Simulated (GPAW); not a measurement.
# How SiC (Moissanite) absorbs and reflects light, part 2 of 2

Aim: the dielectric function of SiC (Moissanite), and the optical constants that follow from it.

GPAW 26.7.0; DFT, PBE, plane-wave PAW (GPAW data sets), scalar-relativistic, RPA, optical limit.

So far. Step 2 (Ground state): There is a gap, 2.20 eV on this mesh (points off the mesh can give less), so no carriers' term is needed.

### 4. Spectrum

With the density converged, the vertical transitions are summed over the zone.

This step: DFT, PBE, plane-wave PAW (GPAW data sets), scalar-relativistic, RPA, optical limit (GPAW 26.7.0).

df.py

```python
from gpaw.response.df import DielectricFunction

df = DielectricFunction('full.gpw', frequencies={'type': 'nonlinear', 'domega0': 0.03, 'omega2': 8},
                        ecut=50,
                        eta=0.12,
                        nbands=32,
                        txt='df.txt')
for direction in ['x', 'z']:
    df.get_dielectric_function(xc='RPA', direction=direction, filename=f'df_{direction}.csv')
```

Started as:

```bash
$ OMP_NUM_THREADS=1 python df.py
```

Numbers of over 12 decimals in the logs are rounded to 6 here.

The program printed:

```text
Using integrator: PointIntegrator
NonLinearFrequencyDescriptor(from 0.000 to 49.845 eV, 465 points)
Nonperiodic BCs:  [False False False]
Using integrator: PointIntegrator
NonLinearFrequencyDescriptor(from 0.000 to 49.845 eV, 465 points)
Nonperiodic BCs:  [False False False]

Calculating chi0 body with:
    Ground state adapter containing:
    Number of spins: 1
    Number of kpoints: 864
    Number of irreducible kpoints: 100
    Number of completely occupied states: 8
    Number of partially occupied states: 8

    Linear response parametrization:
    q_c: [0.0, 0.0, 0.0]
    Number of frequency points: 465
    Planewave cutoff: 50.0
    Number of bands: 32
    Number of planewaves: 35
    Broadening (eta): 0.12

Integrating chi0 body.

Symmetries of q_c:
    Direct symmetries (Uq -> q): 6
    Indirect symmetries (TUq -> q): 6
In total 12 allowed symmetries.

100 groups of equivalent kpoints. 88.425926% reduction.

Integral kind: spectral function

Calculating chi0 optical extensions with:
    Ground state adapter containing:
    Number of spins: 1
    Number of kpoints: 864
    Number of irreducible kpoints: 100
    Number of completely occupied states: 8
    Number of partially occupied states: 8

    Linear response parametrization:
    Number of frequency points: 465
    Planewave cutoff: 50.0
    Number of bands: 32
    Number of planewaves: 35
    Broadening (eta): 0.12
Integrating chi0 head and wings.

Symmetries of q_c:
    Direct symmetries (Uq -> q): 6
    Indirect symmetries (TUq -> q): 6
In total 12 allowed symmetries.

100 groups of equivalent kpoints. 88.425926% reduction.

Integral kind: spectral function wings
```

Elapsed: 13 s, on 1 thread of Arm Neoverse V1, shared host; peak memory 0.23 GiB.

Numbers from this step:

| Quantity | Value |
| --- | --- |
| electronic dielectric constant ε∞, mean over x, y and z (by symmetry where fewer were run) | 6.645 |
| main peak of Im epsilon, first axis | 7.381 eV |

Some rows of df_x.csv (energy; Re and Im without local fields; Re and Im with them):

```text
0.000000, 6.869498, -0.000000, 6.457691, -0.000000
0.429336, 6.888068, 0.010432, 6.474479, 0.009430
0.878195, 6.948139, 0.021862, 6.528774, 0.019757
1.347938, 7.058884, 0.035073, 6.628830, 0.031679
1.840057, 7.234674, 0.051296, 6.787549, 0.046295
2.356191, 7.498796, 0.072670, 7.025795, 0.065513
2.898142, 7.891316, 0.103357, 7.379398, 0.093040
3.467895, 8.488074, 0.152821, 7.916087, 0.137316
4.067647, 9.458060, 0.249093, 8.786859, 0.223497
4.699832, 11.323673, 0.564849, 10.460443, 0.511332
5.367152, 13.931991, 2.803577, 12.627259, 2.580712
6.072622, 16.674984, 12.485498, 15.789012, 10.473345
6.819608, 6.213331, 13.831721, 6.067673, 12.811872
7.611886, 0.906078, 16.768021, 1.940620, 15.206340
8.453705, 0.511730, 12.753623, 1.232703, 11.275143
9.349861, -2.049047, 9.743424, -1.027228, 8.822695
10.305790, -4.141693, 6.447682, -3.014178, 6.303961
11.327680, -3.393248, 4.768429, -2.763009, 4.807579
12.422601, -3.535640, 3.179552, -2.817653, 3.529196
13.598673, -2.295608, 1.947959, -1.915809, 2.161856
```

The Im ε has structure finer than the step of the table below, so its rows give means over 0.5 eV, whole bins alone (the curve runs from 0 to 14.0 eV). Peaks (eV: height): E ∥ x 6.55: 14.8, 7.38: 15.8, 8.52: 11.4; E ∥ z 5.22: 9.51, 6.66: 18.9, 8.03: 14.9.

Values under the direct gap are tails of Lorentzian lines. Table of Im ε by photon energy; means over each step:

```
photon energy (eV)   E ∥ x   E ∥ z
               0.5  0.0110  0.0139
               1.0  0.0228  0.0289
               1.5  0.0360  0.0462
               2.0  0.0519  0.0675
               2.5  0.0722  0.0960
               3.0   0.100   0.138
               3.5   0.142   0.206
               4.0   0.213   0.342
               4.5   0.383   0.790
               5.0    1.38    5.09
               5.5    3.19    7.35
               6.0    8.99    11.7
               6.5    13.8    15.5
               7.0    12.2    12.5
               7.5    14.8    12.3
               8.0    10.4    13.1
               8.5    10.7    9.83
               9.0    9.60    8.61
               9.5    9.09    8.10
              10.0    6.87    6.03
              10.5    5.65    5.08
              11.0    4.78    4.10
              11.5    4.48    3.69
              12.0    3.57    2.92
              12.5    3.21    3.36
              13.0    2.27    2.12
              13.5    2.21    2.34
```

Re ε against photon energy:

```
photon energy (eV)  E ∥ x  E ∥ z
               0.0   6.46   7.02
               0.5   6.48   7.05
               1.0   6.55   7.14
               1.5   6.67   7.29
               2.0   6.85   7.53
               2.5   7.11   7.86
               3.0   7.46   8.34
               3.5   7.95   9.03
               4.0   8.67   10.1
               4.5   9.79   12.1
               5.0   11.9   15.9
               5.5   13.4   13.1
               6.0   16.0   12.1
               6.5   10.2   11.1
               7.0   6.70   2.22
               7.5   3.20   3.55
               8.0  0.260  0.212
               8.5  0.745  -1.34
               9.0  -1.45  -1.92
               9.5  -1.86  -2.59
              10.0  -3.56  -4.36
              10.5  -3.27  -2.85
              11.0  -2.14  -2.90
              11.5  -3.02  -3.11
              12.0  -2.73  -2.06
              12.5  -2.98  -2.63
              13.0  -2.30  -2.54
              13.5  -1.95  -1.56
```

The reflectivity at normal incidence has structure finer than the step of the table below, so its rows give means over 0.25 eV, whole bins alone (the curve runs from 0 to 14.0 eV). Peaks (eV: height): E ∥ x 6.548: 43.2, 7.729: 48.4, 9.888: 53.2, 12.833: 54.9; E ∥ z 5.173: 39.0, 6.710: 49.2, 8.147: 51.6, 9.957: 56.7, 10.881: 53.3, 11.479: 52.3, 13.000: 56.0.

Reflectivity at normal incidence against photon energy; means over each step:

```
photon energy (eV)  E ∥ x (%)  E ∥ z (%)
              0.25       19.0       20.4
              0.50       19.0       20.5
              0.75       19.1       20.6
              1.00       19.2       20.7
              1.25       19.3       20.9
              1.50       19.5       21.1
              1.75       19.7       21.4
              2.00       20.0       21.7
              2.25       20.3       22.1
              2.50       20.7       22.5
              2.75       21.1       23.0
              3.00       21.5       23.6
              3.25       22.1       24.3
              3.50       22.7       25.1
              3.75       23.4       26.0
              4.00       24.3       27.2
              4.25       25.3       28.7
              4.50       26.6       30.7
              4.75       28.3       33.6
              5.00       30.5       37.2
              5.25       31.8       37.0
              5.50       33.3       34.8
              5.75       36.7       40.0
              6.00       40.0       39.9
              6.25       41.5       40.7
              6.50       42.8       44.4
              6.75       41.4       48.2
              7.00       39.1       42.3
              7.25       42.0       39.0
              7.50       45.9       42.0
              7.75       47.0       43.5
              8.00       42.2       48.2
              8.25       38.9       49.1
              8.50       42.7       45.5
              8.75       44.5       47.0
              9.00       44.9       45.4
              9.25       43.8       46.4
              9.50       45.6       46.6
              9.75       50.4       51.4
             10.00       50.5       54.6
             10.25       47.7       49.3
             10.50       49.4       47.8
             10.75       48.8       50.8
             11.00       43.8       49.7
             11.25       46.1       46.7
             11.50       48.9       51.5
             11.75       49.9       51.0
             12.00       48.9       45.3
             12.25       47.4       40.5
             12.50       51.8       48.2
             12.75       54.6       52.9
             13.00       52.0       55.2
             13.25       48.1       46.8
             13.50       47.2       41.0
             13.75       46.8       44.5
```

Table of refractive index n and extinction k by photon energy:

```csv
photon energy (eV),"n, E ∥ x","k, E ∥ x","n, E ∥ z","k, E ∥ z"
0.0,2.54,0,2.65,0
0.5,2.55,0.00216,2.65,0.00262
1.0,2.56,0.00444,2.67,0.00540
1.5,2.58,0.00695,2.70,0.00852
2.0,2.62,0.00988,2.74,0.0123
2.5,2.67,0.0135,2.80,0.0170
3.0,2.73,0.0182,2.89,0.0236
3.5,2.82,0.0249,3.00,0.0338
4.0,2.94,0.0357,3.18,0.0526
4.5,3.13,0.0585,3.48,0.103
5.0,3.45,0.170,4.03,0.595
5.5,3.68,0.413,3.69,0.732
6.0,4.14,1.07,3.79,1.48
6.5,3.75,1.96,3.88,2.00
7.0,3.17,1.83,2.67,2.22
7.5,3.03,2.44,2.88,2.18
8.0,2.29,2.23,2.74,2.70
8.5,2.46,2.30,2.07,2.37
9.0,2.03,2.36,1.84,2.30
9.5,1.97,2.39,1.72,2.35
10.0,1.36,2.33,1.14,2.38
10.5,1.28,2.22,1.18,2.06
11.0,1.24,1.92,0.945,1.95
11.5,1.11,2.06,0.901,1.98
12.0,0.926,1.89,0.812,1.65
12.5,0.859,1.93,0.927,1.87
13.0,0.657,1.65,0.600,1.70
13.5,0.709,1.57,0.837,1.50
```

The loss function −Im 1/ε at q → 0 has structure finer than the step of the table below, so its rows give means over 0.25 eV, whole bins alone (the curve runs from 0 to 14.0 eV). Peaks (eV: height): E ∥ z 12.102: 0.265, 13.339: 0.331.

Values under the direct gap are tails of Lorentzian lines. Loss function −Im 1/ε at q → 0 against energy loss; means over each step:

| energy loss (eV) | E ∥ x | E ∥ z |
| --- | --- | --- |
| 0.25 | 1.3e-4 | 1.4e-4 |
| 0.50 | 2.6e-4 | 2.8e-4 |
| 0.75 | 3.9e-4 | 4.2e-4 |
| 1.00 | 5.3e-4 | 5.7e-4 |
| 1.25 | 6.7e-4 | 7.1e-4 |
| 1.50 | 8.1e-4 | 8.7e-4 |
| 1.75 | 9.5e-4 | 0.00102 |
| 2.00 | 0.00110 | 0.00119 |
| 2.25 | 0.00126 | 0.00136 |
| 2.50 | 0.00142 | 0.00155 |
| 2.75 | 0.00160 | 0.00175 |
| 3.00 | 0.00179 | 0.00196 |
| 3.25 | 0.00199 | 0.00221 |
| 3.50 | 0.00222 | 0.00250 |
| 3.75 | 0.00249 | 0.00284 |
| 4.00 | 0.00280 | 0.00328 |
| 4.25 | 0.00320 | 0.00390 |
| 4.50 | 0.00384 | 0.00496 |
| 4.75 | 0.00505 | 0.00771 |
| 5.00 | 0.00852 | 0.0172 |
| 5.25 | 0.0155 | 0.0370 |
| 5.50 | 0.0159 | 0.0293 |
| 5.75 | 0.0188 | 0.0337 |
| 6.00 | 0.0268 | 0.0415 |
| 6.25 | 0.0380 | 0.0463 |
| 6.50 | 0.0466 | 0.0438 |
| 6.75 | 0.0607 | 0.0576 |
| 7.00 | 0.0649 | 0.0811 |
| 7.25 | 0.0575 | 0.0819 |
| 7.50 | 0.0631 | 0.0736 |
| 7.75 | 0.0776 | 0.0763 |
| 8.00 | 0.0977 | 0.0699 |
| 8.25 | 0.101 | 0.0883 |
| 8.50 | 0.0890 | 0.0991 |
| 8.75 | 0.0947 | 0.101 |
| 9.00 | 0.102 | 0.111 |
| 9.25 | 0.111 | 0.112 |
| 9.50 | 0.104 | 0.113 |
| 9.75 | 0.0988 | 0.101 |
| 10.00 | 0.118 | 0.114 |
| 10.25 | 0.130 | 0.140 |
| 10.50 | 0.132 | 0.150 |
| 10.75 | 0.150 | 0.139 |
| 11.00 | 0.172 | 0.166 |
| 11.25 | 0.157 | 0.171 |
| 11.50 | 0.154 | 0.161 |
| 11.75 | 0.163 | 0.183 |
| 12.00 | 0.179 | 0.234 |
| 12.25 | 0.188 | 0.231 |
| 12.50 | 0.170 | 0.186 |
| 12.75 | 0.178 | 0.182 |
| 13.00 | 0.215 | 0.199 |
| 13.25 | 0.246 | 0.289 |
| 13.50 | 0.256 | 0.292 |
| 13.75 | 0.263 | 0.255 |

From ε follow the optical constants at some laser and lamp lines:

```
wavelength (nm)   n x    k x  R (%) x   1/α x   n z    k z  R (%) z   1/α z
           1550  2.55  0.004     19.1   35 µm  2.66  0.004     20.6   29 µm
           1064  2.57  0.005     19.3   16 µm  2.68  0.006     20.8   13 µm
            800  2.59  0.007     19.6  8.8 µm  2.70  0.009     21.2  7.2 µm
            633  2.61  0.010     20.0  5.2 µm  2.74  0.012     21.6  4.2 µm
            365  2.80  0.023     22.4  1.2 µm  2.98  0.031     24.7  928 nm
            308  2.95  0.036     24.4  673 nm  3.19  0.054     27.3  454 nm
            248  3.45  0.170     30.5  116 nm  4.03  0.593     37.2   33 nm
```

Below the direct gap, k and the depth come from the tails of the Lorentzian lines, not from transitions.

Rows near the edge hang on the gap, which this functional as a rule makes too small, and phonon-assisted absorption is left out.

At 1064 nm the birefringence n(z) − n(x) is +0.114: the crystal is uniaxial positive at this level.

### 5. Results

```
electronic dielectric constant ε∞, mean over x, y and z (by symmetry where fewer were run) (RPA) : 6.65
main peak of Im epsilon, first axis                                                              : 7.38 eV
```

In words: At this level (PBE, RPA) SiC has a mean ε∞ = 6.65 and n = 2.55 at 1550 nm (E ∥ x), and Im ε peaks at 7.4 eV (E ∥ x). On the mesh the gap is 2.20 eV and the least direct gap 4.20 eV, so on this mesh the band edges lie at different points. Local fields change the static value along x from 6.87 to 6.46 (-6 %). Distinct maxima of Im ε, read by a parabola through the highest points, lie at 6.54 eV (15), 7.38 eV (16), 8.50 eV (11) and 9.49 eV (9.5) for E ∥ x. The static values by axis are 6.46 (x), 7.02 (z). At 1064 nm the birefringence n(z) − n(x) is +0.114: the crystal is uniaxial positive at this level. Excitons and phonon-assisted transitions are missing; PBE gaps are as a rule too small, which pulls the onset down and ε∞ up. The sum runs over mesh points, so small or evenly spaced maxima can still be ripples of the mesh. The atoms keep their fractional positions in the strained cell; they aren't relaxed.

[Machine, clock and banner lines and Python warnings are left out of the logs.]

[Logs are printed without paths, hosts, clocks, repeated set-up lines and the standing remarks that a program may print on its own settings, such as how far it seeks lower states.]

[Hosts, paths, dates, database ids (printed as entryN), source tags and the programs' standing remarks are cut or masked in the printed files.]
